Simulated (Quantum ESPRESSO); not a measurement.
# CeO2: deformation potentials from strained cells, part 2 of 3

Aim: how do the band edges of CeO2 move and split under small strains? The cell was relaxed beforehand at this level; its volume lies 3.5 % over that of the starting entry.

Quantum ESPRESSO 7.5; DFT PBE, scalar-relativistic, plane waves, SSSP efficiency pseudopotentials.

So far. Step 6 (Ground state of the strained cell: uniform, -1 %): The run ends at a pressure of 5.58 GPa. Step 8 (Ground state of the strained cell: along z, +1 %): The run ends at a pressure of -1.72 GPa.

## 9. Strained cell: along z, +1 %

bands.in

```
&CONTROL
  verbosity = 'high'
  calculation = 'bands'
  prefix      = 'x'
  outdir      = './tmp'
  pseudo_dir  = './pseudo'
/
&SYSTEM
  nbnd = 18
  ibrav       = 0
  nat         = 3
  ntyp        = 2
  ecutwfc     = 60.0
  ecutrho     = 480.0
  occupations = 'fixed'
/
&ELECTRONS
  diago_full_acc = .true.
  diago_thr_init = 1.0d-9
  conv_thr         = 1.0d-10
  mixing_beta      = 0.7
  electron_maxstep = 100
/
ATOMIC_SPECIES
 Ce    140.1160  Ce.upf
 O      15.9990  O.upf
CELL_PARAMETERS angstrom
     0.000000000    2.734459439    2.761804033
     2.734459439    0.000000000    2.761804033
     2.734459439    2.734459439    0.000000000
ATOMIC_POSITIONS crystal
 Ce     0.000000000   0.000000000   0.000000000
 O      0.250000000   0.250000000   0.250000000
 O      0.750000000   0.750000000   0.750000000
K_POINTS crystal
 13
   0.000000000  0.500000000  0.000000000 1
   0.500000000  0.000000000  0.000000000 1
   0.000000000  0.000000000  0.500000000 1
   0.500000000  0.500000000  0.500000000 1
   0.000000000  0.500000000  0.500000000 1
   0.500000000  0.000000000  0.500000000 1
   0.500000000  0.500000000  0.000000000 1
   0.000000000 -0.267929132  0.267929132 1
  -0.267929132  0.000000000  0.267929132 1
  -0.267929132  0.267929132  0.000000000 1
  -0.267929132  0.464141737 -0.267929132 1
  -0.267929132 -0.267929132  0.464141737 1
   0.464141737 -0.267929132 -0.267929132 1
```

Launch:

```sh
$ OMP_NUM_THREADS=1 mpirun -n 4 pw.x -nk 4 -in bands.in > bands.out
```

Log:

```text
[banner, memory and clock lines left out]
Program PWSCF v.7.5

     file Ce.upf: wavefunction(s)  6S 0P 5D 0D 4F 0F renormalized
     file O.upf: wavefunction(s)  2P renormalized

     Atomic positions and unit cell read from directory:
     ./tmp/x.save/

     Message from routine setup:
     using ibrav=0 with symmetry is DISCOURAGED, use correct ibrav instead

     G-vector sticks info

     bravais-lattice index     =            0
     lattice parameter (alat)  =       7.3444  a.u.
     unit-cell volume          =     278.7163 (a.u.)^3
[...]
-22.0313  -7.9035  -5.7439  -4.6054  -4.5883  -2.0573   7.4971   7.5356
[...]
12.8895  12.9022

          k = 0.3553 0.3553-0.3518 (  2182 PWs)   bands (ev):

[...]
12.8895  12.9022

          k = 0.3553 0.3553 0.3518 (  2182 PWs)   bands (ev):

[...]
12.8895  12.9022

     [... levels at further points cut ...]
          k =-0.7107 0.3298 0.3266 (  2194 PWs)   bands (ev):

   -22.0194  -7.4796  -6.9421  -4.6347  -3.1025  -2.8449   7.7857   8.0477
     8.3547   9.0474   9.1076  10.3209  12.2161  12.3432  12.4411  12.5226
    12.5304  12.6414

     XML data file, pseudopotentials, collected wavefunctions
```

Wall time 4.9 s (4 MPI ranks of Intel Xeon Platinum 8488C (Sapphire Rapids), shared host); peak memory 0.34 GiB.

From the highest filled level of the list; bands 1 to 12 are filled. Levels at the listed points:

```tsv
k1	k2	k3	band 10 (eV)	band 11 (eV)	band 12 (eV)	band 13 (eV)	band 14 (eV)	band 15 (eV)
0	0.5	0	-1.182	-0.7895	-0.7626	1.812	1.972	1.978
0.5	0	0	-1.182	-0.7895	-0.7626	1.812	1.972	1.978
0	0	0.5	-1.182	-0.7895	-0.7626	1.812	1.972	1.978
0.5	0.5	0.5	-1.182	-0.7895	-0.7626	1.812	1.972	1.978
0	0.5	0.5	-0.8048	-0.6724	-0.5349	1.847	1.932	1.934
0.5	0	0.5	-0.8048	-0.6724	-0.5349	1.847	1.932	1.934
0.5	0.5	0	-0.7028	-0.7028	-0.616	1.856	1.93	1.93
0	-0.2679	0.2679	-1.274	-1.213	0	1.895	2.022	2.12
-0.2679	0	0.2679	-1.274	-1.213	0	1.895	2.022	2.12
-0.2679	0.2679	0	-1.276	-1.27	-0.0212	1.893	2.025	2.123
-0.2679	0.4641	-0.2679	-1.274	-1.213	0	1.895	2.022	2.12
-0.2679	-0.2679	0.4641	-1.276	-1.27	-0.0212	1.893	2.025	2.123
0.4641	-0.2679	-0.2679	-1.274	-1.213	0	1.895	2.022	2.12
```

## 10. Ground state of the strained cell: along z, -1 %

The opposite sign, so that central differences cancel the even orders.

The cell differs from the one that the last finished run ended in (a 3.886 → 3.848 Å, b 3.886 → 3.848 Å, α 60.2 → 59.8°, β 60.2 → 59.8°, γ 59.7 → 60.3°).

scf.in

```
&CONTROL
  calculation = 'scf'
  prefix      = 'x'
  outdir      = './tmp'
  pseudo_dir  = './pseudo'
  tprnfor     = .true.
  tstress     = .true.
/
&SYSTEM
  ibrav       = 0
  nat         = 3
  ntyp        = 2
  ecutwfc     = 60.0
  ecutrho     = 480.0
  occupations = 'fixed'
  nbnd        = 14
/
&ELECTRONS
  conv_thr         = 1.0d-10
  mixing_beta      = 0.7
  electron_maxstep = 100
/
ATOMIC_SPECIES
 Ce    140.1160  Ce.upf
 O      15.9990  O.upf
CELL_PARAMETERS angstrom
     0.000000000    2.734459439    2.707114845
     2.734459439    0.000000000    2.707114845
     2.734459439    2.734459439    0.000000000
ATOMIC_POSITIONS crystal
 Ce     0.000000000   0.000000000   0.000000000
 O      0.250000000   0.250000000   0.250000000
 O      0.750000000   0.750000000   0.750000000
K_POINTS automatic
 6 6 6 0 0 0
```

Launch:

```sh
$ OMP_NUM_THREADS=1 mpirun -n 4 pw.x -nk 4 -in scf.in > scf.out
```

Log:

```text
[banner, memory and clock lines left out]
Program PWSCF v.7.5

     file Ce.upf: wavefunction(s)  6S 0P 5D 0D 4F 0F renormalized
     file O.upf: wavefunction(s)  2P renormalized
     Message from routine setup:
     using ibrav=0 with symmetry is DISCOURAGED, use correct ibrav instead

     G-vector sticks info

     bravais-lattice index     =            0
     lattice parameter (alat)  =       7.2713  a.u.
     unit-cell volume          =     273.1972 (a.u.)^3
[...]
atom    3 type  2   force =     0.00000000   -0.00000000   -0.00000000

     Total force =     0.000000     Total SCF correction =     0.000000

     Computing stress (Cartesian axis) and pressure

          total   stress  (Ry/bohr**3)                   (kbar)     P=       17.63
[...]
-0.00000000   0.00006608   0.00000000           -0.00        9.72        0.00
   0.00000000   0.00000000   0.00022748            0.00        0.00       33.46

     XML data file, charge density, pseudopotentials, collected wavefunctions
[key lines of the parts left out:]
!    total energy              =    -565.84020246 Ry
convergence has been achieved in  50 iterations
```

Elapsed: 47 s, on 4 MPI ranks; peak memory 0.34 GiB.

The run ends at a pressure of 1.76 GPa.

## 11. Strained cell: along z, -1 %

Edit bands.in of step 9 so:

```diff
@@ -27,4 +27,4 @@
 CELL_PARAMETERS angstrom
-     0.000000000    2.734459439    2.761804033
-     2.734459439    0.000000000    2.761804033
+     0.000000000    2.734459439    2.707114845
+     2.734459439    0.000000000    2.707114845
      2.734459439    2.734459439    0.000000000
```

Launch:

```sh
$ OMP_NUM_THREADS=1 mpirun -n 4 pw.x -nk 4 -in bands.in > bands.out
```

Log:

```text
[banner, memory and clock lines left out]
Program PWSCF v.7.5

     file Ce.upf: wavefunction(s)  6S 0P 5D 0D 4F 0F renormalized
     file O.upf: wavefunction(s)  2P renormalized

     Atomic positions and unit cell read from directory:
     ./tmp/x.save/

     Message from routine setup:
     using ibrav=0 with symmetry is DISCOURAGED, use correct ibrav instead

     G-vector sticks info

     bravais-lattice index     =            0
     lattice parameter (alat)  =       7.2713  a.u.
     unit-cell volume          =     273.1972 (a.u.)^3
[...]
-21.6609  -7.7083  -5.4997  -4.2501  -4.2317  -1.6374   7.7133   7.7528
[...]
13.2936  13.3055

          k = 0.3518 0.3518-0.3553 (  2132 PWs)   bands (ev):

[...]
13.2936  13.3055

          k = 0.3518 0.3518 0.3553 (  2132 PWs)   bands (ev):

[...]
13.2936  13.3055

     [... levels at further points cut ...]
          k =-0.7036 0.3266 0.3299 (  2137 PWs)   bands (ev):

   -21.6480  -7.2594  -6.7364  -4.2719  -2.7086  -2.4654   8.0729   8.2875
     8.6390   9.3304   9.3373  10.6220  12.5909  12.7283  12.8280  12.9070
    12.9120  13.0411

     XML data file, pseudopotentials, collected wavefunctions
```

It took 4.5 s on 4 MPI ranks; peak memory 0.34 GiB; 17 s of CPU time.

From the highest filled level of the list; bands 1 to 12 are filled. Levels at the listed points:

```tsv
k1	k2	k3	band 10 (eV)	band 11 (eV)	band 12 (eV)	band 13 (eV)	band 14 (eV)	band 15 (eV)
0	0.5	0	-1.215	-0.8149	-0.7858	1.86	2.03	2.036
0.5	0	0	-1.215	-0.8149	-0.7858	1.86	2.03	2.036
0	0	0.5	-1.215	-0.8149	-0.7858	1.86	2.03	2.036
0.5	0.5	0.5	-1.215	-0.8149	-0.7858	1.86	2.03	2.036
0	0.5	0.5	-0.8353	-0.6975	-0.6333	1.902	1.986	1.989
0.5	0	0.5	-0.8353	-0.6975	-0.6333	1.902	1.986	1.989
0.5	0.5	0	-0.803	-0.803	-0.5488	1.893	1.991	1.991
0	-0.2679	0.2679	-1.314	-1.307	-0.0225	1.946	2.084	2.183
-0.2679	0	0.2679	-1.314	-1.307	-0.0225	1.946	2.084	2.183
-0.2679	0.2679	0	-1.312	-1.249	0	1.948	2.081	2.182
-0.2679	0.4641	-0.2679	-1.314	-1.307	-0.0225	1.946	2.084	2.183
-0.2679	-0.2679	0.4641	-1.312	-1.249	0	1.948	2.081	2.182
0.4641	-0.2679	-0.2679	-1.314	-1.307	-0.0225	1.946	2.084	2.183
```

## 12. Ground state of the strained cell: shear along [111], +1 %

A shear along [111] gives the trigonal potential and C44. The ions follow it, since the sublattices can shift against each other.

The cell differs from the one that the last finished run ended in (a 3.848 → 3.906 Å, b 3.848 → 3.906 Å, c 3.867 → 3.906 Å, α 59.8 → 58.7°, β 59.8 → 58.7°, γ 60.3 → 58.7°).

relax.in

```
&CONTROL
  calculation   = 'relax'
  prefix        = 'x'
  outdir        = './tmp'
  pseudo_dir    = './pseudo'
  tprnfor       = .true.
  tstress       = .true.
  forc_conv_thr = 1.5d-04
  etot_conv_thr = 1.0d-06
  nstep         = 40
/
&SYSTEM
  ibrav       = 0
  nat         = 3
  ntyp        = 2
  ecutwfc     = 60.0
  ecutrho     = 480.0
  occupations = 'fixed'
  nbnd        = 14
/
&ELECTRONS
  conv_thr         = 1.0d-10
  mixing_beta      = 0.7
  electron_maxstep = 100
/
&IONS
/
ATOMIC_SPECIES
 Ce    140.1160  Ce.upf
 O      15.9990  O.upf
CELL_PARAMETERS angstrom
     0.054689189    2.761804033    2.761804033
     2.761804033    0.054689189    2.761804033
     2.761804033    2.761804033    0.054689189
ATOMIC_POSITIONS crystal
 Ce     0.000000000   0.000000000   0.000000000
 O      0.250000000   0.250000000   0.250000000
 O      0.750000000   0.750000000   0.750000000
K_POINTS automatic
 6 6 6 0 0 0
```

Launch:

```sh
$ OMP_NUM_THREADS=1 mpirun -n 4 pw.x -nk 4 -in relax.in > relax.out
```

Log:

```text
[banner, memory and clock lines left out]
Program PWSCF v.7.5

     file Ce.upf: wavefunction(s)  6S 0P 5D 0D 4F 0F renormalized
     file O.upf: wavefunction(s)  2P renormalized
     Message from routine setup:
     using ibrav=0 with symmetry is DISCOURAGED, use correct ibrav instead

     G-vector sticks info

     bravais-lattice index     =            0
     lattice parameter (alat)  =       7.3816  a.u.
     unit-cell volume          =     275.8745 (a.u.)^3
[...]
bfgs converged in   5 scf cycles and   4 bfgs steps
     (criteria: energy <  1.0E-06 Ry, force <  1.5E-04 Ry/Bohr)

     End of BFGS Geometry Optimization

     Final energy             =    -565.8400223423 Ry

     File ./tmp/x.bfgs deleted, as requested
Begin final coordinates

ATOMIC_POSITIONS (crystal)
[...]
O                0.2497193557        0.2497193557        0.2497193557
O                0.7502806443        0.7502806443        0.7502806443
End final coordinates

     XML data file, charge density, pseudopotentials, collected wavefunctions
[key lines of the parts left out:]
!    total energy              =    -565.84002234 Ry
convergence has been achieved in  11 iterations
```

It took 1.7 min on 4 MPI ranks; peak memory 0.34 GiB; 6.7 min of CPU time.

## 13. Strained cell: shear along [111], +1 %

Edit bands.in of step 11 so:

```diff
@@ -2,6 +2,6 @@
   verbosity = 'high'
-  calculation = 'bands'
-  prefix      = 'x'
-  outdir      = './tmp'
-  pseudo_dir  = './pseudo'
+  calculation   = 'bands'
+  prefix        = 'x'
+  outdir        = './tmp'
+  pseudo_dir    = './pseudo'
 /
@@ -27,9 +27,9 @@
 CELL_PARAMETERS angstrom
-     0.000000000    2.734459439    2.707114845
-     2.734459439    0.000000000    2.707114845
-     2.734459439    2.734459439    0.000000000
+     0.054689189    2.761804033    2.761804033
+     2.761804033    0.054689189    2.761804033
+     2.761804033    2.761804033    0.054689189
 ATOMIC_POSITIONS crystal
  Ce     0.000000000   0.000000000   0.000000000
- O      0.250000000   0.250000000   0.250000000
- O      0.750000000   0.750000000   0.750000000
+ O      0.249719356   0.249719356   0.249719356
+ O      0.750280644   0.750280644   0.750280644
 K_POINTS crystal
```

Launch:

```sh
$ OMP_NUM_THREADS=1 mpirun -n 4 pw.x -nk 4 -in bands.in > bands.out
```

Log:

```text
[banner, memory and clock lines left out]
Program PWSCF v.7.5

     file Ce.upf: wavefunction(s)  6S 0P 5D 0D 4F 0F renormalized
     file O.upf: wavefunction(s)  2P renormalized

     Atomic positions and unit cell read from directory:
     ./tmp/x.save/

     Message from routine setup:
     using ibrav=0 with symmetry is DISCOURAGED, use correct ibrav instead

     G-vector sticks info

     bravais-lattice index     =            0
     lattice parameter (alat)  =       7.3816  a.u.
     unit-cell volume          =     275.8745 (a.u.)^3
[...]
-21.8343  -7.8361  -5.6411  -4.4388  -4.4106  -1.8193   7.6320   7.6330
[...]
13.0629  13.1176

          k = 0.3572 0.3572-0.3643 (  2170 PWs)   bands (ev):

[...]
13.0629  13.1176

          k = 0.3501 0.3501 0.3501 (  2182 PWs)   bands (ev):

[...]
13.1451  13.1451

     [... levels at further points cut ...]
          k =-0.7210 0.3354 0.3354 (  2170 PWs)   bands (ev):

   -21.8357  -7.3055  -6.8828  -4.4457  -2.8442  -2.6844   7.8700   8.1382
     8.4967   9.1944   9.2307  10.4693  12.4031  12.5417  12.6341  12.7085
    12.7465  12.8835

     XML data file, pseudopotentials, collected wavefunctions
```

Wall time 4.8 s (4 MPI ranks); peak memory 0.34 GiB; 18 s of CPU time.

From the highest filled level of the list; bands 1 to 12 are filled. Levels at the listed points:

```tsv
k1	k2	k3	band 10 (eV)	band 11 (eV)	band 12 (eV)	band 13 (eV)	band 14 (eV)	band 15 (eV)
0	0.5	0	-1.2	-0.827	-0.6937	1.861	2.027	2.028
0.5	0	0	-1.2	-0.827	-0.6937	1.861	2.027	2.028
0	0	0.5	-1.2	-0.827	-0.6937	1.861	2.027	2.028
0.5	0.5	0.5	-1.16	-0.8073	-0.8073	1.841	2.014	2.014
0	0.5	0.5	-0.834	-0.6517	-0.566	1.893	1.977	1.986
0.5	0	0.5	-0.834	-0.6517	-0.566	1.893	1.977	1.986
0.5	0.5	0	-0.834	-0.6517	-0.566	1.893	1.977	1.986
0	-0.2679	0.2679	-1.321	-1.212	-0.0019	1.948	2.071	2.176
-0.2679	0	0.2679	-1.321	-1.212	-0.0019	1.948	2.071	2.176
-0.2679	0.2679	0	-1.321	-1.212	-0.0019	1.948	2.071	2.176
-0.2679	0.4641	-0.2679	-1.275	-1.238	0	1.934	2.072	2.165
-0.2679	-0.2679	0.4641	-1.275	-1.238	0	1.934	2.072	2.165
0.4641	-0.2679	-0.2679	-1.275	-1.238	0	1.934	2.072	2.165
```

## 14. Ground state of the strained cell: shear along [111], -1 %

The same strain reversed: the difference of the two runs gives the linear term.

The cell differs from the one that the last finished run ended in (a 3.906 → 3.829 Å, b 3.906 → 3.829 Å, c 3.906 → 3.829 Å, α 58.7 → 61.3°, β 58.7 → 61.3°, γ 58.7 → 61.3°).

Edit relax.in of step 12 so:

```diff
@@ -31,5 +31,5 @@
 CELL_PARAMETERS angstrom
-     0.054689189    2.761804033    2.761804033
-     2.761804033    0.054689189    2.761804033
-     2.761804033    2.761804033    0.054689189
+    -0.054689189    2.707114845    2.707114845
+     2.707114845   -0.054689189    2.707114845
+     2.707114845    2.707114845   -0.054689189
 ATOMIC_POSITIONS crystal
```

Launch:

```sh
$ OMP_NUM_THREADS=1 mpirun -n 4 pw.x -nk 4 -in relax.in > relax.out
```

Log:

```text
[banner, memory and clock lines left out]
Program PWSCF v.7.5

     file Ce.upf: wavefunction(s)  6S 0P 5D 0D 4F 0F renormalized
     file O.upf: wavefunction(s)  2P renormalized
     Message from routine setup:
     using ibrav=0 with symmetry is DISCOURAGED, use correct ibrav instead

     G-vector sticks info

     bravais-lattice index     =            0
     lattice parameter (alat)  =       7.2354  a.u.
     unit-cell volume          =     275.8734 (a.u.)^3
[...]
bfgs converged in   5 scf cycles and   4 bfgs steps
     (criteria: energy <  1.0E-06 Ry, force <  1.5E-04 Ry/Bohr)

     End of BFGS Geometry Optimization

     Final energy             =    -565.8400053608 Ry

     File ./tmp/x.bfgs deleted, as requested
Begin final coordinates

ATOMIC_POSITIONS (crystal)
[...]
O                0.2504918634        0.2504918634        0.2504918634
O                0.7495081366        0.7495081366        0.7495081366
End final coordinates

     XML data file, charge density, pseudopotentials, collected wavefunctions
[key lines of the parts left out:]
!    total energy              =    -565.84000536 Ry
convergence has been achieved in  14 iterations
```

Elapsed: 97 s, on 4 MPI ranks; peak memory 0.34 GiB; 6.5 min of CPU time.

[end of part 2 of 3]

[Launcher and loader lines and one remark on files are left out of these logs.]

[Logs are printed without paths, hosts, clocks, repeated set-up lines and the standing remarks that a program may print on its own settings, such as how far it seeks lower states.]

[Hosts, paths, dates, database ids (printed as entryN), source tags and the programs' standing remarks are cut or masked in the printed files.]
